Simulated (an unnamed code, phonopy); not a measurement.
Records of electronic-structure calculations.

### How RbCl (Fm-3m) expands on warming

Symmetry: Fm-3m, No. 225, cubic system. Conventional cell: a = 6.377 Å, b = 6.377 Å, c = 6.377 Å, α = 90.00°, β = 90.00°, γ = 90.00°. Nearest to Rb lie 6 Cl at 3.19 Å. Nearest to Cl lie 6 Rb at 3.19 Å. Farther neighbours and most contacts between anions are not listed.

```
Rb Cl
1.0
     0.00000    3.18854    3.18854
     3.18854    0.00000    3.18854
     3.18854    3.18854    0.00000
Rb Cl
1 1
Direct
  0.00000 0.00000 0.00000
  0.50000 0.50000 0.50000
```

| Property | Result |
| --- | --- |
| method | DFT LDA, scalar-relativistic, plane waves, PAW |
| program | unnamed code and phonopy 4.10.0 |
| settings of one run | cutoff 487.2 eV, 4×4×4 k-mesh, fixed occupations, highest temperature 500 K, menu sort converge, 4×4×4 q-mesh |
| cost | 8 runs, 11 min in all on 4 threads of Intel Xeon Platinum 8375C at 2.90GHz (Ice Lake), shared host (the runs of this entry) |
| notes | The database entry behind the starting cell differs from later determinations by our own check (about 0.5 % short). The program’s warnings: thermal expansion settings. |
| settings of these figures | LDA, 487.2 eV, k 4×4×4, q 4×4×4 |
| volume expansion coefficient at 298 K | 105.7 1e-6/K |
| C_P at 298 K | 25.64 J/mol-atom/K |
| entropy at 298 K | 46.49 J/mol-atom/K |
| isothermal bulk modulus at 298 K | 17.92 GPa |
| Grüneisen parameter at 298 K | 1.559 |
| volume at 298 K | 33.39 Å³/atom |
| principal linear expansion coefficients at 298 K | 35.24, 35.24, 35.24 1e-6/K |

Near room temperature RbCl expands by 106 × 10⁻⁶/K in volume by LDA, with C_P = 25.6 J/(mol K) per mole of atoms and B_T = 17.9 GPa. C_P at room temperature is 103 % of the classical 3R an atom; C_V is 98 %, and the rest is expansion work.

[Logs are printed without paths, hosts, clocks, repeated set-up lines and the standing remarks that a program may print on its own settings, such as how far it seeks lower states.]

[Hosts, paths, dates, database ids (printed as entryN), source tags and the programs' standing remarks are cut or masked in the printed files.]

[A step with changed settings may run another functional than the one named; its input shows which.]
